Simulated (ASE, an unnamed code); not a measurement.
## How settings change the result for fluorite-type LuH2, an end member of the LuH2–ScH2 series (96 atoms)

Aim: see how far forces, energy and pressure of fluorite-type LuH2, an end member of the LuH2–ScH2 series (96 atoms) move when the settings change, and what each change costs. A setting counts as converged where the r.m.s. difference of forces stays under 1 % of the r.m.s. force.

Method: Kohn-Sham DFT, PBE, PAW (set soft_2), plane waves, in the unnamed code.

This is a report of a sequence of runs, with most program output left out.

### Step 1. The starting structure

The cell holds 96 atoms: 32 Lu and 64 H. Its edges and angles: a = 10.066 Å, b = 10.066 Å, c = 10.066 Å, α = 90.0°, β = 90.0°, γ = 90.0°. It derives from LuH2 (fluorite-type), repeated 2×2×2. Fluorite-type LuH2, 2 x 2 x 2 conventional cells, 0 of 32 Lu sites given to Sc at random (x = 0.000), lattice by Vegard's rule (a = 5.033 Å); not relaxed, displaced by a Gaussian of 0.02 Å.

What the set-up can't give: Only the Γ point is sampled in the main run, in a cell whose shortest periodic width is 10 Å. No spin–orbit coupling is included, so levels derived from the heavy atoms are approximate.

### Step 2. Plane-wave single point

The first run fixes the reference, at a cutoff of 420 eV.

input.yaml

```yaml
crystal:
  lattice:
    - [10.066, 0.0, 0.0]
    - [0.0, 10.066, 0.0]
    - [0.0, 0.0, 10.066]
  atoms:
    - { symbol: Lu, position: [0.99831, 0.99816, 0.00124] }
    - { symbol: H, position: [0.12282, 0.12538, 0.12487] }
    - { symbol: H, position: [0.37349, 0.37561, 0.37393] }
    - { symbol: Lu, position: [0.99856, 0.25207, 0.24854] }
    - { symbol: H, position: [0.12522, 0.37828, 0.37305] }
    - { symbol: H, position: [0.37535, 0.12316, 0.12574] }
    - { symbol: Lu, position: [0.24623, 0.99934, 0.25029] }
    - { symbol: H, position: [0.37122, 0.12736, 0.37301] }
    - { symbol: H, position: [0.12475, 0.37656, 0.12764] }
    - { symbol: Lu, position: [0.24986, 0.25273, 0.99888] }
    - { symbol: H, position: [0.37771, 0.37484, 0.12385] }
    - { symbol: H, position: [0.1246, 0.12969, 0.37537] }
    - { symbol: Lu, position: [0.00191, 0.00066, 0.50002] }
    - { symbol: H, position: [0.12136, 0.12394, 0.62416] }
    - { symbol: H, position: [0.37559, 0.37828, 0.87784] }
    - { symbol: Lu, position: [0.99743, 0.24896, 0.74968] }
    - { symbol: H, position: [0.1273, 0.37772, 0.87604] }
    - { symbol: H, position: [0.37845, 0.12348, 0.62538] }
    - { symbol: Lu, position: [0.25313, 0.00085, 0.74685] }
    - { symbol: H, position: [0.37338, 0.12533, 0.87533] }
    - { symbol: H, position: [0.12538, 0.37905, 0.62362] }
    - { symbol: Lu, position: [0.25066, 0.25088, 0.4992] }
    - { symbol: H, position: [0.37676, 0.37365, 0.62196] }
    - { symbol: H, position: [0.12487, 0.12897, 0.87558] }
    - { symbol: Lu, position: [0.99918, 0.50123, 0.00055] }
    - { symbol: H, position: [0.12647, 0.62307, 0.12607] }
    - { symbol: H, position: [0.37329, 0.87252, 0.37716] }
    - { symbol: Lu, position: [0.00199, 0.75361, 0.2505] }
    - { symbol: H, position: [0.12294, 0.87326, 0.37574] }
    - { symbol: H, position: [0.37389, 0.62159, 0.12255] }
    - { symbol: Lu, position: [0.24918, 0.49944, 0.24869] }
    - { symbol: H, position: [0.37304, 0.62403, 0.37607] }
    - { symbol: H, position: [0.12451, 0.87364, 0.12224] }
    - { symbol: Lu, position: [0.25181, 0.75215, 0.0011] }
    - { symbol: H, position: [0.37709, 0.8774, 0.12419] }
    - { symbol: H, position: [0.1245, 0.62398, 0.37129] }
    - { symbol: Lu, position: [0.997, 0.5011, 0.49943] }
    - { symbol: H, position: [0.12312, 0.62341, 0.62574] }
    - { symbol: H, position: [0.37507, 0.87204, 0.87156] }
    - { symbol: Lu, position: [0.99963, 0.74996, 0.7485] }
    - { symbol: H, position: [0.12225, 0.87629, 0.87441] }
    - { symbol: H, position: [0.37715, 0.62562, 0.62765] }
    - { symbol: Lu, position: [0.25243, 0.49876, 0.75133] }
    - { symbol: H, position: [0.37206, 0.62564, 0.87217] }
    - { symbol: H, position: [0.12365, 0.8767, 0.62753] }
    - { symbol: Lu, position: [0.24918, 0.74702, 0.49655] }
    - { symbol: H, position: [0.37193, 0.87467, 0.62226] }
    - { symbol: H, position: [0.12172, 0.62689, 0.87598] }
    - { symbol: Lu, position: [0.50355, 0.99949, 0.99646] }
    - { symbol: H, position: [0.62488, 0.12409, 0.12357] }
    - { symbol: H, position: [0.87381, 0.37695, 0.37223] }
    - { symbol: Lu, position: [0.4977, 0.24809, 0.2528] }
    - { symbol: H, position: [0.62672, 0.37294, 0.37264] }
    - { symbol: H, position: [0.87734, 0.12675, 0.12683] }
    - { symbol: Lu, position: [0.75001, 0.99974, 0.24862] }
    - { symbol: H, position: [0.876, 0.12622, 0.37348] }
    - { symbol: H, position: [0.62194, 0.37373, 0.1271] }
    - { symbol: Lu, position: [0.74855, 0.25286, 0.99813] }
    - { symbol: H, position: [0.87519, 0.37439, 0.12711] }
    - { symbol: H, position: [0.62743, 0.12785, 0.37499] }
    - { symbol: Lu, position: [0.50138, 0.00124, 0.4979] }
    - { symbol: H, position: [0.62631, 0.12554, 0.62562] }
    - { symbol: H, position: [0.87769, 0.3772, 0.87444] }
    - { symbol: Lu, position: [0.5016, 0.25181, 0.74817] }
    - { symbol: H, position: [0.62647, 0.37384, 0.87113] }
    - { symbol: H, position: [0.87762, 0.12172, 0.62442] }
    - { symbol: Lu, position: [0.74974, 0.00088, 0.74932] }
    - { symbol: H, position: [0.87424, 0.12649, 0.87369] }
    - { symbol: H, position: [0.62899, 0.37421, 0.62718] }
    - { symbol: Lu, position: [0.74862, 0.2505, 0.50098] }
    - { symbol: H, position: [0.87684, 0.3736, 0.62039] }
    - { symbol: H, position: [0.62708, 0.12592, 0.87339] }
    - { symbol: Lu, position: [0.49956, 0.49854, 0.99826] }
    - { symbol: H, position: [0.62507, 0.62358, 0.12635] }
    - { symbol: H, position: [0.8751, 0.87897, 0.37538] }
    - { symbol: Lu, position: [0.49756, 0.75292, 0.24852] }
    - { symbol: H, position: [0.62109, 0.8705, 0.3735] }
    - { symbol: H, position: [0.87485, 0.62324, 0.1235] }
    [... 12 atom lines left out ...]
    - { symbol: Lu, position: [0.7523, 0.50085, 0.75001] }
    - { symbol: H, position: [0.87643, 0.62434, 0.87366] }
    - { symbol: H, position: [0.62494, 0.87147, 0.62257] }
    - { symbol: Lu, position: [0.7486, 0.74732, 0.50479] }
    - { symbol: H, position: [0.87305, 0.87515, 0.62418] }
    - { symbol: H, position: [0.62552, 0.62514, 0.87549] }
kpoints:
  mp_grid: { grid: [1, 1, 1] }
hamiltonian:
  xc: pbe
scf:
  occupations: { method: gaussian, width: 0.05 }
output:
  forces: true
  stress: true
  populations: true
  dos:
    method: { smearing: { sigma: 0.08 } }
    de: 0.1
    projected: { site_lists: { H: [H], Lu: [Lu] } }
  eigenvalues: true
  write_density: true
  write_potential: true
  volumetric_format: npy
```

Launch:

```
> dft run input.yaml --threads 8 --pin off --max-ram 15872MiB --backend cpu --events-out ev --progress --plain --runs-dir out
```

Elapsed: 25 s, on 8 threads of Arm Neoverse V2, shared host; peak memory 1.7 GiB; 3.1 min of CPU time.

Read from the output:

- free energy: -472510.5262 eV
- free energy per atom: -4921.9846 eV/atom
- SCF cycles: 11
- pressure: 0.3971 GPa
- r.m.s. force component: 0.1116 eV/Å
- longest force: 0.5199 eV/Å
- Fermi energy: 13.57 eV
- levels partly filled by over 2 per cent: 12
- spilling of the projection: 0.001661

The r.m.s. force component of 0.11 eV/Å and the pressure of 0.40 GPa set the scale for the differences below.

### Step 3. Functional LDA

LDA has no gradient correction and tends to overbind.

This step: Kohn-Sham DFT, LDA, PAW (set soft_2), plane waves (unnamed code).

input.yaml, as its differences from that of step 2:

```diff
@@ -10,3 +10,3 @@
 hamiltonian:
-  xc: pbe
+  xc: lda
 scf:
@@ -22,4 +22 @@
   eigenvalues: true
-  write_density: true
-  write_potential: true
-  volumetric_format: npy
```

Elapsed: 20 s, on 8 threads; peak memory 1.6 GiB.

Forces differ from the reference by 9.1 meV/Å r.m.s., 8.1 % of their size; the pressure by -6.0 GPa.

### Step 4. K-mesh 2×2×2

A denser mesh tests the sampling of the Brillouin zone.

This step: Kohn-Sham DFT, PBE, PAW (set soft_2), plane waves (unnamed code).

input.yaml, the sections that differ from step 3:

```yaml
kpoints:
  mp_grid: { grid: [2, 2, 2] }
hamiltonian:
  xc: pbe
output:
  forces: true
  stress: true
  populations: true
  dos:
    method: { smearing: { sigma: 0.1 } }
    de: 0.1
    projected: { site_lists: { H: [H], Lu: [Lu] } }
  eigenvalues: true
# crystal, scf: as in step 3
```

The job ended after 2.9 min (8 threads; peak memory 11 GiB).

The program notes that it cut back its work space to fit the memory limit.

Forces differ from the reference by 59 meV/Å r.m.s., 52 % of their size, far over a tolerance of 1 %; the energy by -66 meV/atom and the pressure by -1.1 GPa. It took 2.9 min and 10 cycles; the reference's time can't be set against it, since the two runs asked for unlike analyses. This is the tighter run, so the reference isn't converged in this setting (nor is this run shown to be).

### Step 5. Dispersion D3(BJ)

Semilocal functionals miss long-range dispersion, so a term for it is added. Such a term doesn't depend on the density, so the levels stay.

This step: Kohn-Sham DFT, PBE+D3(BJ), PAW (set soft_2), plane waves (unnamed code).

input.yaml, as its differences from that of step 4:

```diff
@@ -8,5 +8,6 @@
 kpoints:
-  mp_grid: { grid: [2, 2, 2] }
+  mp_grid: { grid: [1, 1, 1] }
 hamiltonian:
   xc: pbe
+  dispersion: d3bj
 scf:
```

The job ended after 21 s (8 threads; peak memory 1.7 GiB; 2.6 min of CPU time).

Forces differ from the reference by 0.27 meV/Å r.m.s., 0.24 % of their size; the pressure by -3.0 GPa.

### Step 6. Norm-conserving potentials (1361 eV)

The potentials are swapped, which tests an error that a higher cutoff doesn't remove. Both sets freeze the same number of core electrons. Besides, the cutoff goes from 420 to 1361 eV.

This step: Kohn-Sham DFT, PBE, norm-conserving pseudopotentials, plane waves (unnamed code).

input.yaml, as its differences from that of step 5:

```diff
@@ -11,3 +11,3 @@
   xc: pbe
-  dispersion: d3bj
+  pseudopotentials: { kind: nc }
 scf:
```

The job ended after 69 s (8 threads; peak memory 6.8 GiB).

Forces differ from the reference by 0.77 meV/Å r.m.s., 0.69 % of their size; the pressure by -0.14 GPa. It took 69 s and 11 cycles; the reference's time can't be set against it, since the two runs asked for unlike analyses.

### Step 7. Functional revPBE

This functional strengthens the gradient correction of exchange, which tends to weaken binding against PBE.

This step: Kohn-Sham DFT, revPBE, PAW (set soft_2), plane waves (unnamed code).

input.yaml, as its differences from that of step 6:

```diff
@@ -10,4 +10,3 @@
 hamiltonian:
-  xc: pbe
-  pseudopotentials: { kind: nc }
+  xc: revpbe
 scf:
@@ -17,3 +16,3 @@
   stress: true
-  populations: true
+  populations: intrinsic
   dos:
```

Elapsed: 19 s, on 8 threads; peak memory 1.7 GiB; 2.4 min of CPU time.

Forces differ from the reference by 2.1 meV/Å r.m.s., 1.9 % of their size; the pressure by +1.8 GPa.

### Step 8. Cutoff 200 eV

The basis is cut, and this run measures the price in accuracy. It goes from 420 to 200 eV.

This step: Kohn-Sham DFT, PBE, PAW (set soft_2), plane waves (unnamed code).

input.yaml, the sections that differ from step 7:

```yaml
hamiltonian:
  xc: pbe
output:
  forces: true
  stress: true
  populations: true
  dos:
    method: { smearing: { sigma: 0.15 } }
    de: 0.1
    projected: { site_lists: { H: [H], Lu: [Lu] } }
  eigenvalues: true
basis:
  ecutwfc: "200 eV"
# crystal, kpoints, scf: as in step 7
```

Run time: 6.4 s. Hardware: 8 threads; peak memory 0.87 GiB.

The program notes that the cutoff lies under the one recommended for these potentials.

Forces differ from the reference by 21 meV/Å r.m.s., 19 % of their size, far over a tolerance of 1 %; the energy by +2606 meV/atom and the pressure by +2.0 GPa. The setting is coarser than the default on purpose.

### Step 9. Support functions medium

The cell is solved in localised support functions.

This step: Kohn-Sham DFT, PBE, PAW (set soft_2), localised support functions (medium) (unnamed code).

input.yaml, the sections that differ from step 8:

```yaml
scf:
  occupations: { method: gaussian, width: 0.05 }
  eigensolver: { kind: { support_functions: { accuracy: medium } } }
  max_iter: 150
output:
  forces: true
  stress: true
  populations: true
  dos:
    method: { smearing: { sigma: 0.15 } }
    de: 0.1
    projected: { site_lists: { H: [H], Lu: [Lu] } }
# crystal, kpoints, hamiltonian: as in step 8
# basis: removed
```

Elapsed: 2.5 min, on 8 threads; peak memory 2.5 GiB.

The program notes that the band table was not solved further than the SCF left it and it switched symmetry off.

Keys that differ from the reference: support_functions.accuracy = "medium" and scf.max_iter = 150.

Forces differ from the reference by 0.75 meV/Å r.m.s., 0.67 % of their size, within a tolerance of 1 %; the energy by -1.8 meV/atom and the pressure by -0.02 GPa. It took 2.5 min and 26 cycles; the reference's time can't be set against it, since the two runs asked for unlike analyses.

### Step 10. Cutoff 600 eV

A higher cutoff tests whether the basis of the reference is converged. It goes from 420 to 600 eV.

This step: Kohn-Sham DFT, PBE, PAW (set soft_2), plane waves (unnamed code).

input.yaml, the sections that differ from step 9:

```yaml
scf:
  occupations: { method: gaussian, width: 0.05 }
output:
  forces: true
  stress: true
  populations: intrinsic
  dos:
    method: { smearing: { sigma: 0.1 } }
    de: 0.1
    projected: { site_lists: { H: [H], Lu: [Lu] } }
  eigenvalues: true
basis:
  ecutwfc: "600 eV"
# crystal, kpoints, hamiltonian: as in step 9
```

The job ended after 30 s (8 threads; peak memory 2.6 GiB).

Forces differ from the reference by 0.45 meV/Å r.m.s., 0.40 % of their size, within a tolerance of 1 %; the energy by -1.6 meV/atom and the pressure by -0.022 GPa.

### Step 11. Other settings

Changed here: hamiltonian.pseudopotentials.kind = "paw" and hamiltonian.pseudopotentials.source = "dft".

This step: Kohn-Sham DFT, PBE, PAW (dft set), plane waves (unnamed code).

input.yaml, as its differences from that of step 10:

```diff
@@ -11,2 +11,3 @@
   xc: pbe
+  pseudopotentials: { kind: paw, source: dft }
 scf:
@@ -16,3 +17,3 @@
   stress: true
-  populations: intrinsic
+  populations: true
   dos:
@@ -22,3 +23 @@
   eigenvalues: true
-basis:
-  ecutwfc: "600 eV"
```

It took 43 s on 8 threads; peak memory 3.7 GiB.

Forces differ from the reference by 0.20 meV/Å r.m.s., 0.18 % of their size; the pressure by +0.039 GPa. It took 43 s and 12 cycles; the reference's time can't be set against it, since the two runs asked for unlike analyses.

### Step 12. What each setting buys

Differences are against the plane-wave reference (Kohn-Sham DFT, PBE, PAW (set soft_2), plane waves), whose r.m.s. force component is 0.112 eV/Å. Energies are set beside the reference only for runs with its functional, potentials and electron count. The program adds a Pulay correction for the finite basis to its stress, so pressure follows the cutoff otherwise than in a code without one. Times are for 8 threads of Arm Neoverse V2, shared host. The reference's time includes grids, which some other runs skip.

```tsv
run	Δ force, r.m.s. (meV/Å)	share of r.m.s. force (%)	Δ energy (meV/atom)	Δ pressure (GPa)	cycles	time	host memory (GiB)
reference	-	-	-	-	11	25 s	1.7
functional LDA	9.08	8.14	-	-6.02	11	20 s	1.6
k-mesh 2×2×2	58.5	52.4	-66.0	-1.11	10	2.9 min	11
dispersion D3(BJ)	0.267	0.239	-	-2.98	11	21 s	1.7
norm-conserving potentials (1361 eV)	0.765	0.685	-	-0.141	11	69 s	6.8
functional revPBE	2.14	1.92	-	1.76	11	19 s	1.7
cutoff 200 eV	21.4	19.2	2606	1.97	10	6.4 s	0.87
support functions medium	0.747	0.669	-1.81	-0.02	26	2.5 min	2.5
cutoff 600 eV	0.452	0.405	-1.57	-0.0224	12	30 s	2.6
hamiltonian.pseudopotentials.kind = "paw" and hamiltonian.pseudopotentials.source = "dft"	0.204	0.183	-	0.0388	12	43 s	3.7
```

(Part 1 of 2 ends here.)

[Logs are printed without paths, hosts, clocks, repeated set-up lines and the standing remarks that a program may print on its own settings, such as how far it seeks lower states.]

[Hosts, paths, dates, database ids (printed as entryN), source tags and the programs' standing remarks are cut or masked in the printed files.]
